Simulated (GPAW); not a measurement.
## GaN (F-43m): refractive index against wavelength

The refractive index of GaN (F-43m) below the direct gap (1.74 eV on the mesh) is read from one computed spectrum, n = √(Re ε).

Cell: a, b, c = 3.187, 3.187, 3.187 Å (primitive vectors), 2 atoms.

Method: GPAW 26.7.0, LDA, RPA, k-mesh 13×13×13, local fields up to 50 eV, Lorentzian half width 0.15 eV.

Launch of the response step: `OMP_NUM_THREADS=1 python df.py`. The run took 19 s, its band step included, on 1 thread of Arm Neoverse V2 (shared host).

| wavelength (nm) | photon energy E (eV) | n |
| --- | --- | --- |
| 3000 | 0.413 | 2.4343 |
| 2000 | 0.620 | 2.4436 |
| 1550 | 0.800 | 2.4554 |
| 1310 | 0.946 | 2.4681 |
| 1064 | 1.165 | ? |

In the single-oscillator model n² − 1 = E₀E_d/(E₀² − E²), so 1/(n² − 1) = E₀/E_d − E²/(E₀E_d) is linear in E².

Working, on the rows shown:

| x = E² (eV²) | y = 1/(n² − 1) |
| --- | --- |
| 0.170801 | 0.203012 |
| 0.384302 | 0.201159 |
| 0.639837 | 0.198847 |
| 0.895757 | 0.196405 |

Means: x̄ = 0.52267, ȳ = 0.19986. Σ(x − x̄)(y − ȳ) = -0.002697, Σ(x − x̄)² = 0.2959. Slope = -0.002697 / 0.2959 = -0.009114; intercept = ȳ − slope · x̄ = 0.20462. Turned back into n, the line misses the rows shown by at most 0.0003.

**Question.** Fill in the last column of the withheld row.

**Answer.** At x = 1.3578 the line gives y = 0.19224, that is 2.4903. The run gave 2.4942, so the extrapolation is off by 0.0039, 6 % of the range in the table. Beyond its data the fit drifts from the curve.

Refitted with all rows, the slope is -0.00967 and the intercept 0.20486. These give E₀ = √(intercept/−slope) = 4.60 eV and E_d = E₀/intercept = 22.5 eV; E₀ is 2.6 times the direct gap. The electronic limit at long wavelengths, without lattice vibrations, is n = √(1 + 1/intercept) = 2.425. Excitons are left out; LDA gaps are as a rule too small. The values come from a sum over the points of one k-mesh and carry its error, which grows as the direct gap shrinks. The local-field cutoff holds few shells of reciprocal vectors for this small cell, so ε∞ can read a few per cent high. Spin-orbit coupling is left out.
